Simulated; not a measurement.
# Deformation potentials of NaFeN (P6_3mc) by GW, part 3 of 4

Wanted: gap changes of NaFeN (P6_3mc) under several strains (per length; ions relaxed at each).

A semilocal functional, HSE06 and G0W0, plane waves, PAW. Known limits of the many-body steps: not at the basis limit; mesh may overstate the screening; no spin polarisation; d states lean on the start; coarse k mesh.

So far. Step 9 (Hydrostatic +2.0 %: HSE06): The gap stands +0.77 eV against PBE, and the conduction bottom moves to (0.500, 0.000, 0.000). Step 11 (Hydrostatic -1.0 %: PBE): The gap is indirect, with the least direct gap 0.28 eV higher. The pressure of 7 GPa says that this functional would expand the cell; it is kept.

In doubt: one-shot GW on d or f shells is unsure (steps 12, 16), so the values of those runs are not to be relied on.

## Step 12: Hydrostatic -1.0 %: G0W0

This step: G0W0 on PBE, plane waves, PAW; PAW set soft_1.

The input, input.yaml:

```yaml
crystal:
  lattice:
    - [2.9494066998, 0.0, 0.0]
    - [-1.4747033499, 2.5542611281, 0.0]
    - [0.0, 0.0, 9.5808148524]
  atoms:
    - { symbol: Na, position: [0.6666666667, 0.3333333333, 0.7628827761] }
    - { symbol: Na, position: [0.3333333333, 0.6666666667, 0.2628827761] }
    - { symbol: Fe, position: [0.0, 0.0, 0.5160714301] }
    - { symbol: Fe, position: [0.0, 0.0, 0.0160714301] }
    - { symbol: "N", position: [0.3333333333, 0.6666666667, 0.5656857939] }
    - { symbol: "N", position: [0.6666666667, 0.3333333333, 0.0656857939] }
kpoints:
  mp_grid: { grid: [6, 6, 2] }
hamiltonian:
  xc: pbe
  pseudopotentials: { kind: paw, paw: { folder: soft_1 } }
scf:
  occupations: { method: fixed }
gw:
  n_empty_bands: 279
  ecut_chi: 140
  qp_bands: [v2, c2]
  qp_kpoints: band_edges
  screening: { model: contour_deformation }
```

Launch:

```bash
> dft run input.yaml --threads 2 --pin off --max-ram 92160MiB --backend cuda --events-out ev --progress --plain --runs-dir out --devices 1 --max-vram 13GiB
```

Numbers of over 12 decimals in the logs are rounded to 6 here.

What it wrote:

```text
GPUs: using 1 of 1 available (devices: 1).
[...]
GPU FFT provider: cuFFT
GPU libraries: cuBLAS 13.8.2, cuFFT 12.4.0, cuSOLVER 12.3.4
Crystal: 6 atoms, lattice volume = 72.178 Å³
Basis set: ecut = 420 eV, 1389 PW (Γ)
Bands: 36, of which v1, the nominal top of the filled ones, is band 30 counted from 1 (29 counted from 0)
Symmetry: 12 space group operations
[...]
k-points: 14 of 72
[...]
11    30      9.6492   -32.9018     4.1729   -29.3895  0.5835    10.2840    10.3100  root ?
[...]
13    29     10.0309   -29.9617     3.5456   -26.9276  0.6127    10.5307    10.5424  root
    13    30     10.0309   -29.9617     3.5456   -26.9276  0.6127    10.5307    10.5424  root
    13    31     10.6579   -24.7660    -3.5392   -29.1271  0.6193    11.4720    11.4798  root
    13    32     10.6579   -24.7660    -3.5392   -29.1271  0.6193    11.4720    11.4798  root
[key lines of the parts left out:]
SCF converged after 10 iterations
Free energy (F): -12702.235335 eV
Fermi energy:    10.312769 eV
```

Run time: 27 s. Hardware: 1 × NVIDIA H100 80GB HBM3 (shared by 6 runs) with 2 threads of AMD EPYC 7R13 (Zen 3), shared host; peak memory 1.3 GiB.

Numbers from this step:

```yaml
bands_summed: 309
rpa_eps_infinity_on_this_mesh_eigenvalues: 6.009, 35.05, 35.05
plane_waves_in_the_screening_matrix: 265
g0w0_gap_on_the_mesh: 0.7120 eV
k_of_the_valence_top: 0.1667, 0.1667, 0
k_of_the_conduction_bottom: 0.3333, 0.3333, -0.5
starting_gap_on_the_mesh: 0.3451 eV
least_direct_g0w0_gap_on_the_computed_points: 0.9354 eV
```

The gap on the mesh goes from 0.35 eV to 0.71 eV, a correction of +0.37 eV. Between the two edge states, bare exchange in place of the xc potential would open the gap by 6.21 eV, and correlation takes back 5.84 eV.

## Step 13: Hydrostatic -1.0 %: HSE06

This step: DFT, HSE06, plane waves, PAW; PAW set soft_1.

Edit input.yaml of step 12 so:

```diff
@@ -14,4 +14,14 @@
   mp_grid: { grid: [6, 6, 2] }
+  band_path:
+    path:
+      - [0.0, 0.0, 0.0]
+      - [0.5, 0.0, 0.0]
+      - [0.33333333, 0.33333333, 0.0]
+      - [0.0, 0.0, 0.5]
+      - [0.5, 0.0, 0.5]
+      - [0.33333333, 0.33333333, 0.5]
+      - [0.1666666667, 0.1666666667, 0.0]
+    npoints: 1
 hamiltonian:
-  xc: pbe
+  xc: hse06
   pseudopotentials: { kind: paw, paw: { folder: soft_1 } }
@@ -19,7 +29,4 @@
   occupations: { method: fixed }
-gw:
-  n_empty_bands: 279
-  ecut_chi: 140
-  qp_bands: [v2, c2]
-  qp_kpoints: band_edges
-  screening: { model: contour_deformation }
+  n_extra_bands: 6
+output:
+  eigenvalues: true
```

What it wrote:

```text
[...]
GPUs: using 1 of 1 available (devices: 1).
[...]
GPU FFT provider: cuFFT
GPU libraries: cuBLAS 13.8.2, cuFFT 12.4.0, cuSOLVER 12.3.4
Crystal: 6 atoms, lattice volume = 72.178 Å³
Basis set: ecut = 420 eV, 1389 PW (Γ)
Bands: 36, of which v1, the nominal top of the filled ones, is band 30 counted from 1 (29 counted from 0)
Symmetry: 12 space group operations
[...]
k-points: 14 of 72
[...]
Fermi energy:    9.700157 eV
[...]
--- Band table (eV; the first three rows and the last of 14) ---
  k-point 0: bands = [... 26 lower, 8.4903, 8.4903, 8.4959, 8.4959, 12.3223, 13.4097, 15.3638, 15.6587, ... 2 higher]
  k-point 1: bands = [... 26 lower, 8.4930, 8.4930, 8.4930, 8.4930, 12.7262, 12.7262, 15.6723, 15.6723, ... 2 higher]
  k-point 2: bands = [... 26 lower, 8.4176, 8.4214, 8.6396, 9.0207, 12.4831, 13.3151, 14.2367, 14.5569, ... 2 higher]
  k-point 13: bands = [... 26 lower, 8.4248, 8.4248, 9.1307, 9.1307, 10.9773, 10.9773, 11.9237, 11.9237, ... 2 higher]
[key lines of the parts left out:]
Free energy (F): -12696.453010 eV
```

The job ended after 30 s (1 × NVIDIA H100 80GB HBM3 (shared by 6 runs) with 2 threads; peak memory 1.3 GiB; 45 s of CPU time).

This step gave:

```
gap                  : 1.255 eV
valence top at       : k = (0.167, 0.167, 0.000)
conduction bottom at : M
least direct gap     : 1.623 eV
```

The gap stands +0.91 eV against PBE, and the conduction bottom moves to (0.500, 0.000, 0.000).

## Step 14: Uniaxial along z +1.5 %: relaxing the ions

This step: DFT, PBE, plane waves, PAW; PAW set soft_1.

The cell differs from the one that the last finished run ended in (a 2.949 → 2.979 Å, b 2.949 → 2.979 Å, c 9.581 → 9.823 Å).

The input, input.yaml:

```yaml
crystal:
  lattice:
    - [2.9791986867, 0.0, 0.0]
    - [-1.4895993434, 2.5800617456, 0.0]
    - [0.0, 0.0, 9.8227546214]
  atoms:
    - { symbol: Na, position: [0.6666666667, 0.3333333333, 0.7624359066] }
    - { symbol: Na, position: [0.3333333333, 0.6666666667, 0.2624359066] }
    - { symbol: Fe, position: [0.0, 0.0, 0.5171828337] }
    - { symbol: Fe, position: [0.0, 0.0, 0.0171828337] }
    - { symbol: "N", position: [0.3333333333, 0.6666666667, 0.5650212597] }
    - { symbol: "N", position: [0.6666666667, 0.3333333333, 0.0650212597] }
kpoints:
  mp_grid: { grid: [9, 9, 2] }
hamiltonian:
  xc: pbe
  pseudopotentials: { kind: paw, paw: { folder: soft_1 } }
scf:
  occupations: { method: fermi_dirac, width: 0.02 }
relax:
  f_tol: 0.01
```

What it wrote:

```text
GPUs: using 1 of 1 available (devices: 1).
[...]
GPU FFT provider: cuFFT
GPU libraries: cuBLAS 13.8.2, cuFFT 12.4.0, cuSOLVER 12.3.4
Crystal: 6 atoms, lattice volume = 75.503 Å³
Basis set: ecut = 420 eV, 1413 PW (Γ), exchange–correlation on 40×40×144 points (8 copies of the dense FFT grid, shifted against one another)
Bands: 36, of which v1, the nominal top of the filled ones, is band 30 counted from 1 (29 counted from 0)
[...]
--- Relaxed structure (3 steps of the walk, 3 accepted, 0 SCFs on fresh bases) ---
  F+E_penalty+E_count = -12702.31702395 eV   max|allowed force component| = 1.946e-3 eV/Å
  atoms:
    - { symbol: Na, position: [0.666667, 0.333333, 0.762083] }
    - { symbol: Na, position: [0.333333, 0.666667, 0.262083] }
    - { symbol: Fe, position: [0, 0, 0.517575] }
    - { symbol: Fe, position: [0, 0, 0.017575] }
    - { symbol: N, position: [0.333333, 0.666667, 0.564982] }
    - { symbol: N, position: [0.666667, 0.333333, 0.064982] }
[key lines of the parts left out:]
SCF converged after 6 iterations
Free energy (F): -12702.317024 eV
Fermi energy:    9.898847 eV
```

Elapsed: 6 s, on 1 × NVIDIA H100 80GB HBM3 (shared by 6 runs) with 2 threads; peak memory 0.97 GiB; 6.2 s of CPU time.

No atom moved by 0.005 Å in the relaxation.

## Step 15: Uniaxial along z +1.5 %: PBE

The input, input.yaml:

```yaml
crystal:
  lattice:
    - [2.9791986867, 0.0, 0.0]
    - [-1.4895993434, 2.5800617456, 0.0]
    - [0.0, 0.0, 9.8227546214]
  atoms:
    - { symbol: Na, position: [0.6666666667, 0.3333333333, 0.7620825799] }
    - { symbol: Na, position: [0.3333333333, 0.6666666667, 0.2620825799] }
    - { symbol: Fe, position: [0.0, 0.0, 0.5175752407] }
    - { symbol: Fe, position: [0.0, 0.0, 0.0175752407] }
    - { symbol: "N", position: [0.3333333333, 0.6666666667, 0.5649821794] }
    - { symbol: "N", position: [0.6666666667, 0.3333333333, 0.0649821794] }
kpoints:
  mp_grid: { grid: [12, 12, 4] }
  band_path:
    path:
      - [0.0, 0.0, 0.0]
      - [0.5, 0.0, 0.0]
      - [0.33333333, 0.33333333, 0.0]
      - [0.0, 0.0, 0.5]
      - [0.5, 0.0, 0.5]
      - [0.33333333, 0.33333333, 0.5]
      - [0.1666666667, 0.1666666667, 0.0]
    npoints: 1
hamiltonian:
  xc: pbe
  pseudopotentials: { kind: paw, paw: { folder: soft_1 } }
scf:
  occupations: { method: fermi_dirac, width: 0.02 }
  n_extra_bands: 6
output:
  eigenvalues: true
  forces: true
  stress: true
```

What it wrote:

```text
[...]
GPUs: using 1 of 1 available (devices: 1).
[...]
GPU FFT provider: cuFFT
GPU libraries: cuBLAS 13.8.2, cuFFT 12.4.0, cuSOLVER 12.3.4
Crystal: 6 atoms, lattice volume = 75.503 Å³
Basis set: ecut = 420 eV, 1413 PW (Γ), exchange–correlation on 40×40×144 points (8 copies of the dense FFT grid, shifted against one another)
[...]
k-point 0: bands = [... 26 lower, 9.1280, 9.1280, 9.1319, 9.1319, 11.4940, 12.1820, 13.8888, 13.8888, ... 2 higher]
  k-point 1: bands = [... 26 lower, 9.1285, 9.1285, 9.1313, 9.1313, 11.5553, 12.0125, 13.8911, 13.8911, ... 2 higher]
  k-point 2: bands = [... 26 lower, 9.1299, 9.1299, 9.1299, 9.1299, 11.7392, 11.7392, 13.8969, 13.8969, ... 2 higher]
  k-point 56: bands = [... 26 lower, 8.8859, 8.8859, 9.4296, 9.4296, 10.0869, 10.0869, 11.0968, 11.0968, ... 2 higher]
[key lines of the parts left out:]
SCF converged after 9 iterations
Free energy (F): -12702.316569 eV
Fermi energy:    9.909028 eV
P = ⅓ Tr σ = 2.2015 GPa (22.015 kbar)
```

Run time: 5.8 s. Hardware: 1 × NVIDIA H100 80GB HBM3 (shared by 6 runs) with 2 threads; peak memory 0.95 GiB; 7.8 s of CPU time.

Numbers from this step:

```
pressure             : 2.201 GPa
gap                  : 0.3399 eV
valence top at       : k = (0.167, 0.167, 0.000)
conduction bottom at : H
least direct gap     : 0.6569 eV
```

The gap is indirect, with the least direct gap 0.32 eV higher.

## Step 16: Uniaxial along z +1.5 %: G0W0

This step: G0W0 on PBE, plane waves, PAW; PAW set soft_1.

input.yaml, the sections that differ from step 15:

```yaml
kpoints:
  mp_grid: { grid: [6, 6, 2] }
scf:
  occupations: { method: fixed }
gw:
  n_empty_bands: 279
  ecut_chi: 140
  qp_bands: [v2, c2]
  qp_kpoints: band_edges
  screening: { model: contour_deformation }
# crystal, hamiltonian: as in step 15
# output: removed
```

What it wrote:

```text
GPUs: using 1 of 1 available (devices: 1).
[...]
GPU FFT provider: cuFFT
GPU libraries: cuBLAS 13.8.2, cuFFT 12.4.0, cuSOLVER 12.3.4
Crystal: 6 atoms, lattice volume = 75.503 Å³
Basis set: ecut = 420 eV, 1413 PW (Γ)
Bands: 36, of which v1, the nominal top of the filled ones, is band 30 counted from 1 (29 counted from 0)
Symmetry: 12 space group operations
[...]
k-points: 14 of 72
[...]
11    30      9.0753   -32.7321     4.1872   -29.2077  0.5804     9.7127     9.7383  root ?
[...]
13    29      9.4282   -29.9805     3.6019   -26.9020  0.6085     9.9398     9.9516  root
    13    30      9.4282   -29.9805     3.6019   -26.9020  0.6085     9.9398     9.9516  root
    13    31     10.0842   -24.8263    -3.6524   -29.3079  0.6164    10.9096    10.9134  root
    13    32     10.0842   -24.8263    -3.6524   -29.3079  0.6164    10.9096    10.9134  root
[key lines of the parts left out:]
SCF converged after 10 iterations
Free energy (F): -12702.321098 eV
Fermi energy:    9.745054 eV
```

Elapsed: 29 s, on 1 × NVIDIA H100 80GB HBM3 (shared by 6 runs) with 2 threads; peak memory 1.4 GiB; 41 s of CPU time.

This step gave:

```
bands summed                                 : 309
RPA ε∞ on this mesh (eigenvalues)            : 6.134, 34.10, 34.10
plane waves in the screening matrix          : 265
G0W0 gap on the mesh                         : 0.7013 eV
k of the valence top                         : 0.1667, 0.1667, 0
k of the conduction bottom                   : 0.3333, 0.3333, -0.5
starting gap on the mesh                     : 0.3391 eV
least direct G0W0 gap on the computed points : 0.9597 eV
```

The gap on the mesh goes from 0.34 eV to 0.70 eV, a correction of +0.36 eV. Between the two edge states, bare exchange in place of the xc potential would open the gap by 6.31 eV, and correlation takes back 5.95 eV.

## Step 17: Uniaxial along z +1.5 %: HSE06

This step: DFT, HSE06, plane waves, PAW; PAW set soft_1.

Edit input.yaml of step 16 so:

```diff
@@ -14,4 +14,14 @@
   mp_grid: { grid: [6, 6, 2] }
+  band_path:
+    path:
+      - [0.0, 0.0, 0.0]
+      - [0.5, 0.0, 0.0]
+      - [0.33333333, 0.33333333, 0.0]
+      - [0.0, 0.0, 0.5]
+      - [0.5, 0.0, 0.5]
+      - [0.33333333, 0.33333333, 0.5]
+      - [0.1666666667, 0.1666666667, 0.0]
+    npoints: 1
 hamiltonian:
-  xc: pbe
+  xc: hse06
   pseudopotentials: { kind: paw, paw: { folder: soft_1 } }
@@ -19,7 +29,4 @@
   occupations: { method: fixed }
-gw:
-  n_empty_bands: 279
-  ecut_chi: 140
-  qp_bands: [v2, c2]
-  qp_kpoints: band_edges
-  screening: { model: contour_deformation }
+  n_extra_bands: 6
+output:
+  eigenvalues: true
```

What it wrote:

```text
[...]
GPUs: using 1 of 1 available (devices: 1).
[...]
GPU FFT provider: cuFFT
GPU libraries: cuBLAS 13.8.2, cuFFT 12.4.0, cuSOLVER 12.3.4
Crystal: 6 atoms, lattice volume = 75.503 Å³
Basis set: ecut = 420 eV, 1413 PW (Γ)
Bands: 36, of which v1, the nominal top of the filled ones, is band 30 counted from 1 (29 counted from 0)
Symmetry: 12 space group operations
[...]
k-points: 14 of 72
[...]
Fermi energy:    9.132282 eV
[...]
--- Band table (eV; the first three rows and the last of 14) ---
  k-point 0: bands = [... 26 lower, 7.9397, 7.9397, 7.9442, 7.9442, 11.5677, 12.5259, 14.5158, 14.9760, ... 2 higher]
  k-point 1: bands = [... 26 lower, 7.9419, 7.9419, 7.9419, 7.9419, 11.9250, 11.9250, 14.9869, 14.9869, ... 2 higher]
  k-point 2: bands = [... 26 lower, 7.8679, 7.8712, 8.0844, 8.4520, 11.7416, 12.5288, 13.5720, 13.8338, ... 2 higher]
  k-point 13: bands = [... 26 lower, 7.9243, 7.9243, 8.5489, 8.5489, 10.4387, 10.4387, 11.2582, 11.2582, ... 2 higher]
[key lines of the parts left out:]
Free energy (F): -12696.452160 eV
```

Wall time 32 s (1 × NVIDIA H100 80GB HBM3 (shared by 6 runs) with 2 threads); peak memory 1.3 GiB; 46 s of CPU time.

This step gave:

```
gap                  : 1.207 eV
valence top at       : k = (0.167, 0.167, 0.000)
conduction bottom at : M
least direct gap     : 1.501 eV
```

The gap stands +0.87 eV against PBE, and the conduction bottom moves to (0.500, 0.000, 0.000).

## Step 18: Biaxial in xy +0.5 %: relaxing the ions

This step: DFT, PBE, plane waves, PAW; PAW set soft_1.

The cell differs from the one that the last finished run ended in (a 2.979 → 2.994 Å, b 2.979 → 2.994 Å, c 9.823 → 9.678 Å).

The input, input.yaml:

```yaml
crystal:
  lattice:
    - [2.9940946801, 0.0, 0.0]
    - [-1.4970473401, 2.5929620543, 0.0]
    - [0.0, 0.0, 9.67759076]
  atoms:
    - { symbol: Na, position: [0.6666666667, 0.3333333333, 0.7624359066] }
    - { symbol: Na, position: [0.3333333333, 0.6666666667, 0.2624359066] }
    - { symbol: Fe, position: [0.0, 0.0, 0.5171828337] }
    - { symbol: Fe, position: [0.0, 0.0, 0.0171828337] }
    - { symbol: "N", position: [0.3333333333, 0.6666666667, 0.5650212597] }
    - { symbol: "N", position: [0.6666666667, 0.3333333333, 0.0650212597] }
kpoints:
  mp_grid: { grid: [9, 9, 2] }
hamiltonian:
  xc: pbe
  pseudopotentials: { kind: paw, paw: { folder: soft_1 } }
scf:
  occupations: { method: fermi_dirac, width: 0.02 }
relax:
  f_tol: 0.01
output:
  write_density: true
  write_potential: true
  elf: true
  volumetric_format: npy
```

What it wrote:

```text
GPUs: using 1 of 1 available (devices: 1).
[...]
GPU FFT provider: cuFFT
GPU libraries: cuBLAS 13.8.2, cuFFT 12.4.0, cuSOLVER 12.3.4
Crystal: 6 atoms, lattice volume = 75.133 Å³
Basis set: ecut = 420 eV, 1401 PW (Γ), exchange–correlation on 48×48×144 points (8 copies of the dense FFT grid, shifted against one another)
Bands: 36, of which v1, the nominal top of the filled ones, is band 30 counted from 1 (29 counted from 0)
[...]
F+E_penalty+E_count = -12702.31242486 eV   max|allowed force component| = 2.445e-3 eV/Å
  atoms:
    - { symbol: Na, position: [0.666667, 0.333333, 0.762354] }
    - { symbol: Na, position: [0.333333, 0.666667, 0.262354] }
    - { symbol: Fe, position: [-1.3856583711899934e-19, 0, 0.517646] }
    - { symbol: Fe, position: [-1.3856583711898073e-19, 0, 0.017646] }
    - { symbol: N, position: [0.333333, 0.666667, 0.564639] }
    - { symbol: N, position: [0.666667, 0.333333, 0.064639] }
[key lines of the parts left out:]
SCF converged after 6 iterations
Free energy (F): -12702.312425 eV
Fermi energy:    9.945023 eV
```

It took 12 s on 1 × NVIDIA H100 80GB HBM3 (shared by 6 runs) with 2 threads; peak memory 0.98 GiB.

Hardly anything moved in the relaxation; the energy changed by under 0.2 meV an atom.

## Step 19: Biaxial in xy +0.5 %: PBE

The input, input.yaml:

```yaml
crystal:
  lattice:
    - [2.9940946801, 0.0, 0.0]
    - [-1.4970473401, 2.5929620543, 0.0]
    - [0.0, 0.0, 9.67759076]
  atoms:
    - { symbol: Na, position: [0.6666666667, 0.3333333333, 0.7623544223] }
    - { symbol: Na, position: [0.3333333333, 0.6666666667, 0.2623544223] }
    - { symbol: Fe, position: [0.0, 0.0, 0.5176462011] }
    - { symbol: Fe, position: [0.0, 0.0, 0.0176462011] }
    - { symbol: "N", position: [0.3333333333, 0.6666666667, 0.5646393766] }
    - { symbol: "N", position: [0.6666666667, 0.3333333333, 0.0646393766] }
kpoints:
  mp_grid: { grid: [12, 12, 4] }
  band_path:
    path:
      - [0.0, 0.0, 0.0]
      - [0.5, 0.0, 0.0]
      - [0.33333333, 0.33333333, 0.0]
      - [0.0, 0.0, 0.5]
      - [0.5, 0.0, 0.5]
      - [0.33333333, 0.33333333, 0.5]
      - [0.1666666667, 0.1666666667, 0.0]
    npoints: 1
hamiltonian:
  xc: pbe
  pseudopotentials: { kind: paw, paw: { folder: soft_1 } }
scf:
  occupations: { method: fermi_dirac, width: 0.02 }
  n_extra_bands: 6
output:
  eigenvalues: true
  forces: true
  stress: true
  write_density: true
  write_potential: true
  elf: true
  volumetric_format: npy
```

What it wrote:

```text
[...]
GPUs: using 1 of 1 available (devices: 1).
[...]
GPU FFT provider: cuFFT
GPU libraries: cuBLAS 13.8.2, cuFFT 12.4.0, cuSOLVER 12.3.4
Crystal: 6 atoms, lattice volume = 75.133 Å³
Basis set: ecut = 420 eV, 1401 PW (Γ), exchange–correlation on 48×48×144 points (8 copies of the dense FFT grid, shifted against one another)
[...]
k-point 0: bands = [... 26 lower, 9.1663, 9.1663, 9.1711, 9.1711, 11.6082, 12.3074, 13.8704, 13.8704, ... 2 higher]
  k-point 1: bands = [... 26 lower, 9.1670, 9.1670, 9.1704, 9.1704, 11.6708, 12.1355, 13.8731, 13.8731, ... 2 higher]
  k-point 2: bands = [... 26 lower, 9.1687, 9.1687, 9.1687, 9.1687, 11.8580, 11.8580, 13.8797, 13.8797, ... 2 higher]
  k-point 56: bands = [... 26 lower, 8.9298, 8.9298, 9.4083, 9.4083, 10.1262, 10.1262, 11.1008, 11.1008, ... 2 higher]
[key lines of the parts left out:]
SCF converged after 9 iterations
Free energy (F): -12702.311702 eV
Fermi energy:    9.954980 eV
P = ⅓ Tr σ = 1.7957 GPa (17.957 kbar)
```

Wall time 12 s (1 × NVIDIA H100 80GB HBM3 (shared by 6 runs) with 2 threads); peak memory 0.96 GiB; 12 s of CPU time.

This step gave:

| Item | Value |
| --- | --- |
| pressure | 1.796 GPa |
| gap | 0.3269 eV |
| valence top at | k = (0.167, 0.167, 0.000) |
| conduction bottom at | H |
| least direct gap | 0.7171 eV |

The gap is indirect, with the least direct gap 0.39 eV higher.

[end of part 3 of 4]

[Paths, hosts, dates, memory and timing lines, banners, echoed tables and standing remarks are left out of the program output.]

[Logs are printed without paths, hosts, clocks, repeated set-up lines and the standing remarks that a program may print on its own settings, such as how far it seeks lower states.]

[Runs of the session that timed out or met a known fault of the program may be left out.]

[Cells called generated may have been cut or substituted from an entry of the Crystallography Open Database or the Materials Project.]

[Hosts, paths, dates, database ids (printed as entryN), source tags and the programs' standing remarks are cut or masked in the printed files.]
